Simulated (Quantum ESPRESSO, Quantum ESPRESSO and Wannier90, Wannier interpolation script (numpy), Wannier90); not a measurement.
# TaN: Hall response under strain

Aim: follow the Hall conductivities of TaN as the cell is strained.

Main program and level: Quantum ESPRESSO and Wannier90; PBE, plane waves, spinors with spin–orbit coupling; Wannier interpolation.

This is a report of a sequence of runs, with most program output left out.

### 1. The structure

It takes space group Fm-3m (No. 225, cubic). Conventional cell: a = 4.358 Å, b = 4.358 Å, c = 4.358 Å, α = 90.00°, β = 90.00°, γ = 90.00°. Nearest to Ta lie 6 N at 2.18 Å. Nearest to N lie 6 Ta at 2.18 Å. Farther neighbours and most contacts between anions are not listed.

As a file:

```cif
data_structure
_symmetry_space_group_name_H-M 'Fm-3m'
_symmetry_Int_Tables_number 225
_cell_length_a 4.3580
_cell_length_b 4.3580
_cell_length_c 4.3580
_cell_angle_alpha 90.000
_cell_angle_beta 90.000
_cell_angle_gamma 90.000
_cell_volume 82.77
loop_
_atom_site_label
_atom_site_type_symbol
_atom_site_symmetry_multiplicity
_atom_site_Wyckoff_symbol
_atom_site_fract_x
_atom_site_fract_y
_atom_site_fract_z
_atom_site_occupancy
Ta1 Ta 4 b 0.50000 0.00000 0.00000 1
N1 N 4 a 0.00000 0.00000 0.00000 1
```

The cell is taken from the Crystallography Open Database. 

### 2. The state with spin–orbit coupling, Quantum ESPRESSO

Without spin–orbit coupling the spin Hall conductivity of a non-magnetic crystal vanishes, so the run uses two-component states. It also sets the energy scale for the windows of the Wannier step.

Contents of scf.in:

```
&control
  calculation = 'scf', prefix = 'w', outdir = './tmp', pseudo_dir = './pseudo'
/
&system
  ibrav = 0, nat = 2, ntyp = 2
  ecutwfc = 71
  occupations = 'smearing', smearing = 'fd', degauss = 0.003675
  nbnd = 31
  noncolin = .true., lspinorb = .true.
/
&electrons
  conv_thr = 1e-09, mixing_beta = 0.4, mixing_mode = 'plain', electron_maxstep = 100
/
CELL_PARAMETERS angstrom
 0.00000000 2.17900000 2.17900000
 2.17900000 0.00000000 2.17900000
 2.17900000 2.17900000 0.00000000
ATOMIC_SPECIES
 Ta 1.0 Ta.upf
 N 1.0 N.upf
ATOMIC_POSITIONS crystal
 Ta 0.50000000 0.50000000 0.50000000
 N 0.00000000 0.00000000 0.00000000
K_POINTS automatic
 8 8 8 0 0 0
```

Command:

```sh
> OMP_NUM_THREADS=1 mpirun -n 4 pw.x -nk 4 -in scf.in > scf.out
```

Elapsed: 11 s, on 4 MPI ranks of Arm Neoverse V1, shared host; 43 s of CPU time.

Read from the output:

```yaml
fermi_energy: 22.26 eV
```

The run, held to time reversal, converged; its Fermi energy lies at 22.26 eV on this program's zero.

### 3. Non-self-consistent run

This interface needs every point of a uniform mesh, without symmetry, and many empty states for the outer window.

Contents of nscf.in:

```
&control
  calculation = 'nscf', prefix = 'w', outdir = './tmp', pseudo_dir = './pseudo', verbosity = 'low'
/
&system
  ibrav = 0, nat = 2, ntyp = 2
  ecutwfc = 71
  occupations = 'smearing', smearing = 'fd', degauss = 0.003675
  nbnd = 40
  noncolin = .true., lspinorb = .true.
  nosym = .true., noinv = .true.
/
&electrons
  conv_thr = 1e-09, mixing_beta = 0.4, mixing_mode = 'plain', electron_maxstep = 100, diago_full_acc = .true.
/
CELL_PARAMETERS angstrom
 0.00000000 2.17900000 2.17900000
 2.17900000 0.00000000 2.17900000
 2.17900000 2.17900000 0.00000000
ATOMIC_SPECIES
 Ta 1.0 Ta.upf
 N 1.0 N.upf
ATOMIC_POSITIONS crystal
 Ta 0.50000000 0.50000000 0.50000000
 N 0.00000000 0.00000000 0.00000000
K_POINTS crystal
125
 0.0000000000 0.0000000000 0.0000000000 0.00800000
 0.0000000000 0.0000000000 0.2000000000 0.00800000
 0.0000000000 0.0000000000 0.4000000000 0.00800000
 ... (the rest of the uniform mesh)
```

Command:

```sh
> OMP_NUM_THREADS=1 mpirun -n 4 pw.x -nk 4 -in nscf.in > nscf.out
```

It took 38 s on 4 MPI ranks; 2.5 min of CPU time.

### 4. Overlaps, projections and spin matrices

Overlaps between neighbouring points give spreads and the position operator; the spin matrices serve the spin current.

Contents of pw2wan.in:

```
&inputpp
  outdir = './tmp', prefix = 'w', seedname = 'w'
  write_mmn = .true., write_amn = .true., write_spn = .true., spn_formatted = .true.
/
```

Command:

```sh
> OMP_NUM_THREADS=1 mpirun -n 4 pw2wannier90.x -in pw2wan.in > pw2wannier90.out
```

Elapsed: 14 s, on 4 MPI ranks; 57 s of CPU time.

### 5. Wannier90

The subspace is chosen for smoothness across the zone with the frozen states kept; with no localisation steps the functions are the projections of the trial orbitals on that subspace.

Contents of w.win:

```
num_wann = 20
num_bands = 32
exclude_bands = 1-8
dis_win_max = 46.11
dis_froz_max = 25.26
dis_num_iter = 40
dis_conv_tol = 1e-7
dis_mix_ratio = 0.8
num_iter = 0
conv_tol = 1e-6
conv_window = 4
num_print_cycles = 50
guiding_centres = true
spinors = true
spn_formatted = true
write_u_matrices = true
begin projections
f=0.500000,0.500000,0.500000:s;d
f=0.000000,0.000000,0.000000:s;p
end projections
begin unit_cell_cart
ang
 0.00000000 2.17900000 2.17900000
 2.17900000 0.00000000 2.17900000
 2.17900000 2.17900000 0.00000000
end unit_cell_cart
begin atoms_frac
Ta 0.50000000 0.50000000 0.50000000
N 0.00000000 0.00000000 0.00000000
end atoms_frac
mp_grid = 5 5 5
begin kpoints
 0.0000000000 0.0000000000 0.0000000000
 0.0000000000 0.0000000000 0.2000000000
 0.0000000000 0.0000000000 0.4000000000
 ... (the rest of the uniform mesh)
end kpoints
```

Command:

```sh
> OMP_NUM_THREADS=1 mpirun -n 4 wannier90.x w > wannier90.out
```

Numbers from this step:

```
gauge-invariant spread : 20.69 Å²
diagonal spread        : 7.37e-4 Å²
off-diagonal spread    : 3.863 Å²
total spread           : 24.55 Å²
```

Interpolated by postw90 (geninterp) along a path through the zone, the model misses the run's bands near the Fermi energy by 75 meV r.m.s. (424 meV at most).

### 6. Interpolation on dense meshes

Now the model is summed over the zone. Several meshes show the convergence; the finer ones use the symmetry of the state to skip equivalent points.

A script takes Wannier90's subspace and gauge as they are, with no iterations of its own, and reads the exact spin matrices. Pairs of states closer than 0.02 eV are damped in the spin and orbital sums (the key broadening serves the optics alone). Meshes are rounded to multiples of the Wannier mesh, and the results are averaged over the point group, which imposes its zeros and equalities. 

Contents of berry.in:

```
seed = w
model = wannier90
reduce_mesh = true
fermi_energy = 22.25553
temperature = 300
threads = 4
electrons = 10
meshes = 40 40 40  85 85 85  125 125 125
outer_window = 2.94 46.11
frozen_window = 2.94 25.26
broadening = 0.05
```

Command:

```sh
> python berry.py berry.in
```

Run time: 34 s. Hardware: 4 threads; peak memory 0.24 GiB; 2.2 min of CPU time.

The model misses the run's bands near the Fermi energy by more than 50 meV r.m.s. or 400 meV, so its sums are not taken as properties.

Numbers from this step:

```yaml
least_singular_value_of_the_projections: 0.2141
miss_along_the_path_near_the_fermi_energy_r_m_s: 0.0748 eV
miss_along_the_path_near_the_fermi_energy_largest: 0.4236 eV
```

### 7. The state with spin–orbit coupling, Quantum ESPRESSO

The cell is changed (axial strain -0.040, counted from the unstrained cell), and the chain is run anew.

The cell differs from the one that the last finished run ended in (a 3.082 → 3.053 Å, b 3.082 → 3.053 Å, c 3.082 → 3.145 Å, α 60.0 → 59.0°, β 60.0 → 59.0°, γ 60.0 → 62.0°).

scf.in: that of step 2 with these lines changed.

```diff
@@ -14,5 +14,5 @@
 CELL_PARAMETERS angstrom
- 0.00000000 2.17900000 2.17900000
- 2.17900000 0.00000000 2.17900000
- 2.17900000 2.17900000 0.00000000
+ 0.00000000 2.22393256 2.09184000
+ 2.22393256 0.00000000 2.09184000
+ 2.22393256 2.22393256 0.00000000
 ATOMIC_SPECIES
```

Command:

```sh
> OMP_NUM_THREADS=1 mpirun -n 4 pw.x -nk 4 -in scf.in > scf.out
```

The job ended after 18 s (4 MPI ranks; 73 s of CPU time).

Numbers from this step:

- Fermi energy: 22.22 eV

The run, held to time reversal, converged; its Fermi energy lies at 22.22 eV on this program's zero.

### 8. Wannier90

Wannier90 is run for this member, with no localisation steps.

w.win: that of step 5 with these lines changed.

```diff
@@ -3,4 +3,4 @@
 exclude_bands = 1-8
-dis_win_max = 46.11
-dis_froz_max = 25.26
+dis_win_max = 45.51
+dis_froz_max = 25.22
 dis_num_iter = 40
@@ -22,5 +22,5 @@
 ang
- 0.00000000 2.17900000 2.17900000
- 2.17900000 0.00000000 2.17900000
- 2.17900000 2.17900000 0.00000000
+ 0.00000000 2.22393256 2.09184000
+ 2.22393256 0.00000000 2.09184000
+ 2.22393256 2.22393256 0.00000000
 end unit_cell_cart
```

Command:

```sh
> OMP_NUM_THREADS=1 mpirun -n 4 wannier90.x w > wannier90.out
```

Numbers from this step:

```yaml
gauge_invariant_spread: 20.67 Å²
diagonal_spread: 0.001224 Å²
off_diagonal_spread: 3.915 Å²
total_spread: 24.59 Å²
```

Interpolated by postw90 (geninterp) along a path through the zone, the model misses the run's bands near the Fermi energy by 70 meV r.m.s. (307 meV at most).

### 9. Interpolation on dense meshes

The same sums are made on Wannier90's model.

Contents of berry.in:

```
seed = w
model = wannier90
reduce_mesh = true
fermi_energy = 22.22025
temperature = 300
threads = 4
electrons = 10
meshes = 30 30 30  65 65 65  100 100 100
outer_window = 2.92 45.51
frozen_window = 2.92 25.22
broadening = 0.05
```

Command:

```sh
> python berry.py berry.in
```

Wall time 32 s (4 threads); peak memory 0.23 GiB.

The model misses the run's bands near the Fermi energy by more than 50 meV r.m.s. or 400 meV, so its sums are not taken as properties.

Numbers from this step:

```
least singular value of the projections            : 0.2130
miss along the path near the Fermi energy, r.m.s.  : 0.07 eV
miss along the path near the Fermi energy, largest : 0.3074 eV
```

### 10. Results

```json
{
 "comparison": "none obtained"
}
```

**Reading.** Fewer than two runs gave values that stand (unstrained: the model missed its limits, axial strain -0.040: the model missed its limits, axial strain -0.030: the model missed its limits, axial strain -0.020: the model missed its limits, axial strain -0.010: the model missed its limits, axial strain +0.010: the model missed its limits, axial strain +0.020: the model missed its limits, axial strain +0.030: the model missed its limits and axial strain +0.040: the model missed its limits), so the series gives no comparison.

[Logs and program files are shortened in this print: banners, set-up blocks, solver, clock and traceback lines can be left out without a mark of their own.]

[Logs are printed without paths, hosts, clocks, repeated set-up lines and the standing remarks that a program may print on its own settings, such as how far it seeks lower states.]

[Hosts, paths, dates, database ids (printed as entryN), source tags and the programs' standing remarks are cut or masked in the printed files.]

[Where a cell is said to come from a database of computed structures, the database is the Materials Project.]

[Lattice constants of own cells that a recipe calls measured were typed without a cited source.]

[This study's Quantum ESPRESSO runs used version 7.5.]
